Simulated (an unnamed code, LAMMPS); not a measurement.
# Glassy 62P2O5-14Al2O3-24BaO (mol %) (160 atoms): where an added charge goes

Aim: add and remove one electron in glassy 62P2O5-14Al2O3-24BaO (mol %) (160 atoms), with atoms held and relaxed, and read trapping energy and localisation.

Method: Kohn-Sham DFT, PBE, PAW (set soft_1), plane waves, in the unnamed code.

## (1) The structure

The cell holds 160 atoms: 36 P, 8 Al, 7 Ba and 109 O. Cell: a = 13.082 Å, b = 13.082 Å, c = 13.082 Å, α = 90.0°, β = 90.0°, γ = 90.0°. 160 atoms (36 P, 8 Al, 7 Ba, 109 O) placed at random at 2.92 g/cm³, melted at 4000 K for 10 ps at fixed volume with the Morse and Coulomb pair potential with partial charges (Pedone, Malavasi, Menziani, Cormack and Segre, J. Phys. Chem. B 110, 11780 (2006)). Quenched from 4000 K to 300 K at 1000 K/ps and fixed volume, held 10 ps at zero pressure.

Limits known from the start: The quench rate of 1000 K/ps far exceeds what a furnace or splat quench reaches, so expect more defects and frozen-in strain than in a real sample. The network of bonds at the start is that of the classical potential that made the cell, and needn't be the one that DFT or experiment would give. The Brillouin zone is sampled at Γ only, in a cell whose shortest periodic width is 13 Å. Spin–orbit coupling is left out, which matters for the levels of the heavy elements.

## (2) Single point at the start

The forces at the start show how far the geometry lies from a minimum of this functional.

File input.yaml:

```yaml
crystal:
  lattice:
    - [13.0819, 0.0, 0.0]
    - [0.0, 13.0819, 0.0]
    - [0.0, 0.0, 13.0819]
  atoms:
    - { symbol: P, position: [0.83733, 0.6533, 0.00018] }
    - { symbol: P, position: [0.33246, 0.20327, 0.12086] }
    - { symbol: P, position: [0.78668, 0.75541, 0.51725] }
    - { symbol: P, position: [0.61605, 0.61487, 0.79017] }
    - { symbol: P, position: [0.62082, 0.39208, 0.13711] }
    - { symbol: P, position: [0.74125, 0.09071, 0.14036] }
    - { symbol: P, position: [0.4864, 0.31793, 0.84756] }
    - { symbol: P, position: [0.64559, 0.90799, 0.2422] }
    - { symbol: P, position: [0.36711, 0.94528, 0.84651] }
    - { symbol: P, position: [0.01821, 0.09375, 0.75368] }
    - { symbol: P, position: [0.33054, 0.94572, 0.59914] }
    - { symbol: P, position: [0.59037, 0.00085, 0.90074] }
    - { symbol: P, position: [0.31067, 0.97816, 0.30567] }
    - { symbol: P, position: [0.42373, 0.57722, 0.28576] }
    - { symbol: P, position: [0.54494, 0.19128, 0.03852] }
    - { symbol: P, position: [0.06795, 0.68174, 0.99268] }
    - { symbol: P, position: [0.03967, 0.97738, 0.55277] }
    - { symbol: P, position: [0.84286, 0.65516, 0.72774] }
    - { symbol: P, position: [0.1328, 0.49778, 0.8691] }
    - { symbol: P, position: [0.17972, 0.76689, 0.54386] }
    - { symbol: P, position: [0.6617, 0.80762, 0.02524] }
    - { symbol: P, position: [0.05249, 0.29253, 0.9518] }
    - { symbol: P, position: [0.02876, 0.29172, 0.6422] }
    - { symbol: P, position: [0.96184, 0.84731, 0.19905] }
    - { symbol: P, position: [0.4781, 0.05321, 0.45425] }
    - { symbol: P, position: [0.0473, 0.38946, 0.17032] }
    - { symbol: P, position: [0.84517, 0.42079, 0.63539] }
    - { symbol: P, position: [0.12655, 0.10664, 0.37882] }
    - { symbol: P, position: [0.9065, 0.86129, 0.81342] }
    - { symbol: P, position: [0.24222, 0.67239, 0.15756] }
    - { symbol: P, position: [0.80422, 0.98476, 0.51367] }
    - { symbol: P, position: [0.31517, 0.56441, 0.48573] }
    [... 122 atom lines left out ...]
    - { symbol: O, position: [0.54343, 0.71127, 0.79946] }
    - { symbol: O, position: [0.96324, 0.63786, 0.71561] }
    - { symbol: O, position: [0.09417, 0.87115, 0.55636] }
    - { symbol: O, position: [0.94452, 0.26971, 0.92162] }
    - { symbol: O, position: [0.04361, 0.20925, 0.72585] }
    - { symbol: O, position: [0.39632, 0.58187, 0.39974] }
kpoints:
  mp_grid: { grid: [1, 1, 1] }
hamiltonian:
  xc: pbe
  pseudopotentials: { kind: paw, paw: { folder: soft_1 } }
scf:
  occupations: { method: gaussian, width: 0.05 }
output:
  forces: true
```

Run with:

```bash
dft run input.yaml --threads 8 --pin off --max-ram 15872MiB --backend cpu --events-out ev --progress --plain --runs-dir out
```

Numbers of over 12 decimals in the logs are rounded to 6 here.

What it wrote:

```text
[...]
Pseudopotentials: kind: paw
Pseudopotential: P, paw, valence charge 5, recommended cutoff 420 eV (normal), soft_1/P.paw
Pseudopotential: Al, paw, valence charge 3, recommended cutoff 420 eV (normal), soft_1/Al.paw
Pseudopotential: Ba, paw, valence charge 10, recommended cutoff 420 eV (normal), soft_1/Ba.paw
Pseudopotential: O, paw, valence charge 6, recommended cutoff 420 eV (normal), soft_1/O.paw
[... 5 lines on functional and potentials left out ...]
Crystal: 160 atoms, lattice volume = 2238.785 Å³
Basis set: ecut = 420 eV, 43723 PW (Γ), exchange–correlation on 180×180×180 points (8 copies of the dense FFT grid, shifted against one another)
Bands: 624, of which v1, the nominal top of the filled ones, is band 464 counted from 1 (463 counted from 0)
Symmetry: 1 space group operations
Space group: P1 (ITA 1), of the structure as read, at distance tolerance 1.3e-4 Å
k-points: 1
[... 9 lines on functional and potentials left out ...]
Initial density: superposition of atomic densities (chi_scale 0.1, normalization cell, long waves 90 % of neutral atoms (reshape's long-wave potential 1.90 eV rms, cloud 2.81 Å wide))
Initial wavefunctions: pseudopotential atomic-orbital guess
[...]
SCF iter   1: F=—  HF=-135168.633385 eV  |F-HF|=—  |Δ(HF+E_count)|=         —  Δρ=1.14e-1  dr2=3.17e2  ethr=3.10e-3  ⟨swp⟩=11.0  Hψ=4236  notcnv=0  defer=128
preconditioner: auto → Resta (q_TF=auto, 2.356 Å⁻¹)  ε∞=3.6  [insulator: Δε(μ)=1.609 eV  Ē_g=14.818 eV  σ=0.050 eV  W_gap=1.00  n_scr=484 (ndim 8)  ℏωp=23.7 eV  f_vac=0.077  D(μ)=0.00/eV (n_scr^D=0)  ε∞_Penn≈3.6]
SCF iter   2: F=—  HF=-135084.325761 eV  |F-HF|=—  |Δ(HF+E_count)|=    8.43e1  Δρ=4.23e-2  dr2=4.09e1  ethr=3.10e-3  ⟨swp⟩=5.0  Hψ=1702  notcnv=0  defer=155
SCF iter   3: F=—  HF=-135074.947254 eV  |F-HF|=—  |Δ(HF+E_count)|=    9.38e0  Δρ=1.86e-2  dr2=1.13e1  ethr=3.10e-3  ⟨swp⟩=6.0  Hψ=1101  notcnv=0  defer=68
automatic band count: iteration 3 solves 538 bands in place of 624: the levels show a gap, and the empty bands left out lie too high to hold charge; the band table lists the bands solved (type scf.n_extra_bands for more)
SCF iter   4: F=—  HF=-135072.208060 eV  |F-HF|=—  |Δ(HF+E_count)|=    2.74e0  Δρ=7.57e-3  dr2=1.13e0  ethr=1.22e-3  ⟨swp⟩=7.0  Hψ=1575  notcnv=0  defer=69
SCF iter   5: F=—  HF=-135072.001868 eV  |F-HF|=—  |Δ(HF+E_count)|=   2.06e-1  Δρ=2.58e-3  dr2=1.72e-1  ethr=1.22e-4  ⟨swp⟩=3.0  Hψ=1076  notcnv=0  defer=69
[...]
SCF iter  12: F=—  HF=-135072.046425 eV  |F-HF|=—  |Δ(HF+E_count)|=   1.26e-7  Δρ=5.50e-6  dr2=6.18e-7  ethr=4.22e-10  ⟨swp⟩=3.0  Hψ=960  notcnv=0  defer=69
SCF iter  13: F=-135072.046425 eV  HF=-135072.046425 eV  |F-HF|=1.75e-10  |Δ(HF+E_count)|=   1.51e-7  Δρ=1.95e-6  dr2=8.35e-8  ethr=1.08e-11  ⟨swp⟩=6.0  Hψ=2115  notcnv=0
SCF 1 converged in 13 iterations: F = -135072.046425 eV  dr2 = 8.35e-8
[...]
SCF converged after 13 iterations
Free energy (F): -135072.046425 eV
Harris-Foulkes:  -135072.046425 eV  (|F-HF|=1.75e-10)
Internal energy: -135072.046425 eV  (E = F + TS)
E sigma→0 (E₀):  -135072.046425 eV
Fermi energy:    5.519304 eV
--- Per-component energies (eV) ---
[...]
Σ components = -135072.046425   (vs F -135072.046425, Δ=0.00e0)
--- Forces (eV/Å), atoms counted from 1 ---
  atom   1  P     -2.15452866    -4.51565936    -0.67269654
  atom   2  P     -3.54528237     1.16942528     1.01612040
  atom   3  P      1.49243224    -3.97558101    -4.22383527
  atom   4  P     -0.83142004    -1.88403935     3.09454361
[...]
atom 160  O      1.12010495     1.82701460     2.87116780
  max |Σ_I F_I| component: 6.06e-5 eV/Å
```

Wall time 28 s (8 threads of Arm Neoverse V2, shared host); peak memory 3.6 GiB; 3.6 min of CPU time.

In the SCF lines HF is the Harris–Foulkes energy and dr2 the Hartree energy of the density residual, in eV; the loop may stop once dr2 is under the threshold and the program's other checks hold. Hψ counts applications of the Hamiltonian.

The r.m.s. force at the start is 1.5 eV/Å.

## (3) Relaxation

With the cell held, the atoms are moved downhill towards a nearby minimum.

File input.yaml:

```yaml
crystal:
  lattice:
    - [13.0819, 0.0, 0.0]
    - [0.0, 13.0819, 0.0]
    - [0.0, 0.0, 13.0819]
  atoms:
    [... the 160 atom lines of step 2 ...]
kpoints:
  mp_grid: { grid: [1, 1, 1] }
hamiltonian:
  xc: pbe
  pseudopotentials: { kind: paw, paw: { folder: soft_1 } }
scf:
  occupations: { method: gaussian, width: 0.05 }
output:
  forces: true
relax:
  f_tol: 0.05
  max_steps: 120
```

What it wrote:

```text
[...]
Crystal: 160 atoms, lattice volume = 2238.785 Å³
Basis set: ecut = 420 eV, 43723 PW (Γ), exchange–correlation on 180×180×180 points (8 copies of the dense FFT grid, shifted against one another)
Bands: 624, of which v1, the nominal top of the filled ones, is band 464 counted from 1 (463 counted from 0)
Symmetry: 1 space group operations
[...]
k-points: 1
[...]
SCF iter   1: F=—  HF=-135168.633385 eV  |F-HF|=—  |Δ(HF+E_count)|=         —  Δρ=1.14e-1  dr2=3.17e2  ethr=3.10e-3  ⟨swp⟩=11.0  Hψ=4236  notcnv=0  defer=128
[...]
SCF iter   9: F=—  HF=-135072.046434 eV  |F-HF|=—  |Δ(HF+E_count)|=   3.75e-4  Δρ=1.13e-4  dr2=2.46e-4  ethr=6.52e-8  ⟨swp⟩=3.0  Hψ=1098  notcnv=0  defer=155
SCF iter  10: F=-135072.046421 eV  HF=-135072.046417 eV  |F-HF|=3.94e-6  |Δ(HF+E_count)|=   1.68e-5  Δρ=2.30e-5  dr2=1.46e-5  ethr=6.73e-9  ⟨swp⟩=4.0  Hψ=2229  notcnv=0
SCF 1 converged in 10 iterations: F = -135072.046421 eV  dr2 = 1.46e-5
[...]
relax step   1: F+E_penalty+E_count = -135072.04642135 eV  Δ(F+E_penalty+E_count) = +0.000e0 eV  max|allowed force component| = 6.585e0 eV/Å  Δτ_max = 0.0000 Å  (10 SCF iters, dr2 threshold 6.25e-5 eV, accepted)
[...]
relax step   2: F+E_penalty+E_count = -135079.19081581 eV  Δ(F+E_penalty+E_count) = -7.144e0 eV  max|allowed force component| = 4.678e0 eV/Å  Δτ_max = 0.1953 Å  (7 SCF iters, dr2 threshold 1.00e-4 eV, accepted)
[...]
relax step   3: F+E_penalty+E_count = -135086.05608218 eV  Δ(F+E_penalty+E_count) = -6.865e0 eV  max|allowed force component| = 1.611e0 eV/Å  Δτ_max = 0.1946 Å  (8 SCF iters, dr2 threshold 1.00e-4 eV, accepted)
relax step   4: F+E_penalty+E_count = -135087.80188299 eV  Δ(F+E_penalty+E_count) = -1.746e0 eV  max|allowed force component| = 1.537e0 eV/Å  Δτ_max = 0.1949 Å  (7 SCF iters, dr2 threshold 1.00e-4 eV, accepted)
relax step   5: F+E_penalty+E_count = -135089.23380746 eV  Δ(F+E_penalty+E_count) = -1.432e0 eV  max|allowed force component| = 8.729e-1 eV/Å  Δτ_max = 0.1950 Å  (7 SCF iters, dr2 threshold 1.00e-4 eV, accepted)
relax step   6: F+E_penalty+E_count = -135089.97989026 eV  Δ(F+E_penalty+E_count) = -7.461e-1 eV  max|allowed force component| = 7.689e-1 eV/Å  Δτ_max = 0.2000 Å  (6 SCF iters, dr2 threshold 1.00e-4 eV, accepted)
relax step   7: F+E_penalty+E_count = -135090.69913997 eV  Δ(F+E_penalty+E_count) = -7.192e-1 eV  max|allowed force component| = 5.253e-1 eV/Å  Δτ_max = 0.1949 Å  (6 SCF iters, dr2 threshold 1.00e-4 eV, accepted)
relax step   8: F+E_penalty+E_count = -135091.38043857 eV  Δ(F+E_penalty+E_count) = -6.813e-1 eV  max|allowed force component| = 5.876e-1 eV/Å  Δτ_max = 0.2000 Å  (7 SCF iters, dr2 threshold 1.00e-4 eV, accepted)
relax step   9: F+E_penalty+E_count = -135091.91220315 eV  Δ(F+E_penalty+E_count) = -5.318e-1 eV  max|allowed force component| = 5.864e-1 eV/Å  Δτ_max = 0.1954 Å  (7 SCF iters, dr2 threshold 1.00e-4 eV, accepted)
relax step  10: F+E_penalty+E_count = -135092.24887996 eV  Δ(F+E_penalty+E_count) = -3.367e-1 eV  max|allowed force component| = 4.463e-1 eV/Å  Δτ_max = 0.2000 Å  (6 SCF iters, dr2 threshold 1.00e-4 eV, accepted)
relax step  11: F+E_penalty+E_count = -135092.47807837 eV  Δ(F+E_penalty+E_count) = -2.292e-1 eV  max|allowed force component| = 5.370e-1 eV/Å  Δτ_max = 0.1946 Å  (6 SCF iters, dr2 threshold 1.00e-4 eV, accepted)
relax step  12: F+E_penalty+E_count = -135092.57045075 eV  Δ(F+E_penalty+E_count) = -9.237e-2 eV  max|allowed force component| = 5.561e-1 eV/Å  Δτ_max = 0.1950 Å  (6 SCF iters, dr2 threshold 1.00e-4 eV, accepted)
relax step  13: F+E_penalty+E_count = -135092.81456987 eV  Δ(F+E_penalty+E_count) = -2.441e-1 eV  max|allowed force component| = 3.650e-1 eV/Å  Δτ_max = 0.2000 Å  (7 SCF iters, dr2 threshold 1.00e-4 eV, accepted)
relax step  14: F+E_penalty+E_count = -135092.88185857 eV  Δ(F+E_penalty+E_count) = -6.729e-2 eV  max|allowed force component| = 3.491e-1 eV/Å  Δτ_max = 0.0976 Å  (6 SCF iters, dr2 threshold 5.74e-5 eV, accepted)
relax step  15: F+E_penalty+E_count = -135092.93466807 eV  Δ(F+E_penalty+E_count) = -5.281e-2 eV  max|allowed force component| = 4.111e-1 eV/Å  Δτ_max = 0.2000 Å  (7 SCF iters, dr2 threshold 5.25e-5 eV, accepted)
relax step  16: F+E_penalty+E_count = -135093.06435940 eV  Δ(F+E_penalty+E_count) = -1.297e-1 eV  max|allowed force component| = 1.718e-1 eV/Å  Δτ_max = 0.2000 Å  (6 SCF iters, dr2 threshold 1.00e-4 eV, accepted)
relax step  17: F+E_penalty+E_count = -135093.10738459 eV  Δ(F+E_penalty+E_count) = -4.303e-2 eV  max|allowed force component| = 2.270e-1 eV/Å  Δτ_max = 0.0615 Å  (7 SCF iters, dr2 threshold 5.15e-6 eV, accepted)
relax step  18: F+E_penalty+E_count = -135093.14784663 eV  Δ(F+E_penalty+E_count) = -4.046e-2 eV  max|allowed force component| = 1.949e-1 eV/Å  Δτ_max = 0.0889 Å  (7 SCF iters, dr2 threshold 9.00e-6 eV, accepted)
relax step  19: F+E_penalty+E_count = -135093.20871430 eV  Δ(F+E_penalty+E_count) = -6.087e-2 eV  max|allowed force component| = 4.246e-1 eV/Å  Δτ_max = 0.1960 Å  (7 SCF iters, dr2 threshold 2.80e-5 eV, accepted)
relax step  20: F+E_penalty+E_count = -135093.25348128 eV  Δ(F+E_penalty+E_count) = -4.477e-2 eV  max|allowed force component| = 6.903e-1 eV/Å  Δτ_max = 0.1930 Å  (6 SCF iters, dr2 threshold 1.00e-4 eV, accepted)
relax step  21: F+E_penalty+E_count = -135093.30311351 eV  Δ(F+E_penalty+E_count) = -4.963e-2 eV  max|allowed force component| = 7.118e-1 eV/Å  Δτ_max = 0.0902 Å  (6 SCF iters, dr2 threshold 1.00e-4 eV, accepted)
relax step  22: F+E_penalty+E_count = -135093.38033797 eV  Δ(F+E_penalty+E_count) = -7.722e-2 eV  max|allowed force component| = 4.369e-1 eV/Å  Δτ_max = 0.1983 Å  (7 SCF iters, dr2 threshold 1.00e-4 eV, accepted)
relax step  23: F+E_penalty+E_count = -135093.43088656 eV  Δ(F+E_penalty+E_count) = -5.055e-2 eV  max|allowed force component| = 3.635e-1 eV/Å  Δτ_max = 0.1957 Å  (6 SCF iters, dr2 threshold 7.19e-5 eV, accepted)
relax step  24: F+E_penalty+E_count = -135093.48189278 eV  Δ(F+E_penalty+E_count) = -5.101e-2 eV  max|allowed force component| = 3.186e-1 eV/Å  Δτ_max = 0.1963 Å  (6 SCF iters, dr2 threshold 4.98e-5 eV, accepted)
[...]
relax step  27: F+E_penalty+E_count = -135093.53740089 eV  Δ(F+E_penalty+E_count) = +1.324e-2 eV  max|allowed force component| = 3.073e-1 eV/Å  Δτ_max = 0.2000 Å  (8 SCF iters, dr2 threshold 1.19e-5 eV, rejected (line search))
relax step  28: F+E_penalty+E_count = -135093.59655928 eV  Δ(F+E_penalty+E_count) = -4.592e-2 eV  max|allowed force component| = 1.175e-1 eV/Å  Δτ_max = 0.0990 Å  (10 SCF iters, accepted)
[...]
relax step  37: F+E_penalty+E_count = -135094.21779523 eV  Δ(F+E_penalty+E_count) = -3.327e-2 eV  max|allowed force component| = 3.142e-1 eV/Å  Δτ_max = 0.2000 Å  (7 SCF iters, dr2 threshold 2.13e-5 eV, accepted)
relax step  38: F+E_penalty+E_count = -135094.26028796 eV  Δ(F+E_penalty+E_count) = -4.249e-2 eV  max|allowed force component| = 2.161e-1 eV/Å  Δτ_max = 0.0826 Å  (6 SCF iters, dr2 threshold 8.78e-5 eV, accepted)
relax step  39: F+E_penalty+E_count = -135094.27139199 eV  Δ(F+E_penalty+E_count) = -1.110e-2 eV  max|allowed force component| = 1.409e-1 eV/Å  Δτ_max = 0.0149 Å  (5 SCF iters, dr2 threshold 2.21e-5 eV, accepted)
relax step  40: F+E_penalty+E_count = -135094.28406334 eV  Δ(F+E_penalty+E_count) = -1.267e-2 eV  max|allowed force component| = 8.893e-2 eV/Å  Δτ_max = 0.0649 Å  (6 SCF iters, dr2 threshold 8.45e-6 eV, accepted)
relax step  41: F+E_penalty+E_count = -135094.29060565 eV  Δ(F+E_penalty+E_count) = -6.542e-3 eV  max|allowed force component| = 9.320e-2 eV/Å  Δτ_max = 0.0251 Å  (6 SCF iters, dr2 threshold 3.15e-6 eV, accepted)
relax step  42: F+E_penalty+E_count = -135094.29889032 eV  Δ(F+E_penalty+E_count) = -8.285e-3 eV  max|allowed force component| = 8.538e-2 eV/Å  Δτ_max = 0.0320 Å  (6 SCF iters, dr2 threshold 3.46e-6 eV, accepted)
relax step  43: F+E_penalty+E_count = -135094.30439347 eV  Δ(F+E_penalty+E_count) = -5.503e-3 eV  max|allowed force component| = 8.879e-2 eV/Å  Δτ_max = 0.0402 Å  (6 SCF iters, dr2 threshold 6.12e-6 eV, accepted)
relax step  44: F+E_penalty+E_count = -135094.30917811 eV  Δ(F+E_penalty+E_count) = -4.785e-3 eV  max|allowed force component| = 6.107e-2 eV/Å  Δτ_max = 0.0324 Å  (6 SCF iters, dr2 threshold 6.62e-6 eV, accepted)
relax step  45: F+E_penalty+E_count = -135094.30122161 eV  Δ(F+E_penalty+E_count) = +7.956e-3 eV  max|allowed force component| = 3.399e-1 eV/Å  Δτ_max = 0.0608 Å  (9 SCF iters, rejected (line search))
[...]
relax step  46: F+E_penalty+E_count = -135094.31648027 eV  Δ(F+E_penalty+E_count) = -7.302e-3 eV  max|allowed force component| = 3.314e-2 eV/Å  Δτ_max = 0.0294 Å  (9 SCF iters, accepted)
SCF converged after 9 iterations
Free energy (F): -135094.316480 eV
[...]
Internal energy: -135094.316480 eV  (E = F + TS)
E sigma→0 (E₀):  -135094.316480 eV
Fermi energy:    5.777826 eV
[...]
Σ components = -135094.316480   (vs F -135094.316480, Δ=0.00e0)
--- Forces (eV/Å), atoms counted from 1 ---
  atom   1  P     -0.00355485    -0.01116739    -0.00059666
  atom   2  P      0.00761124    -0.00250231    -0.00447452
  atom   3  P      0.00428583    -0.00305027    -0.00297189
  atom   4  P      0.01524957     0.01865359    -0.02324496
[...]
atom 160  O      0.00076282    -0.00249640    -0.00714543
  max |Σ_I F_I| component: 4.59e-5 eV/Å
--- Relaxed structure (46 steps of the walk, 44 accepted, 0 SCFs on fresh bases) ---
  F+E_penalty+E_count = -135094.31648027 eV   max|allowed force component| = 3.314e-2 eV/Å
  atoms:
    - { symbol: P, position: [0.850850, 0.636591, 0.028048] }
    - { symbol: P, position: [0.333787, 0.225283, 0.097015] }
    - { symbol: P, position: [0.758070, 0.759472, 0.528050] }
    - { symbol: P, position: [0.598220, 0.631217, 0.778873] }
[...]
- { symbol: O, position: [0.425719, 0.574434, 0.392147] }
```

The job ended after 12 min (8 threads; peak memory 3.6 GiB).

The relaxation converged after 46 steps, 22.3 eV below its start, with a largest force component of 0.033 eV/Å.

(Continued in part 2 of 4.)

[Logs are printed without paths, hosts, clocks, repeated set-up lines and the standing remarks that a program may print on its own settings, such as how far it seeks lower states.]

[Hosts, paths, dates, database ids (printed as entryN), source tags and the programs' standing remarks are cut or masked in the printed files.]
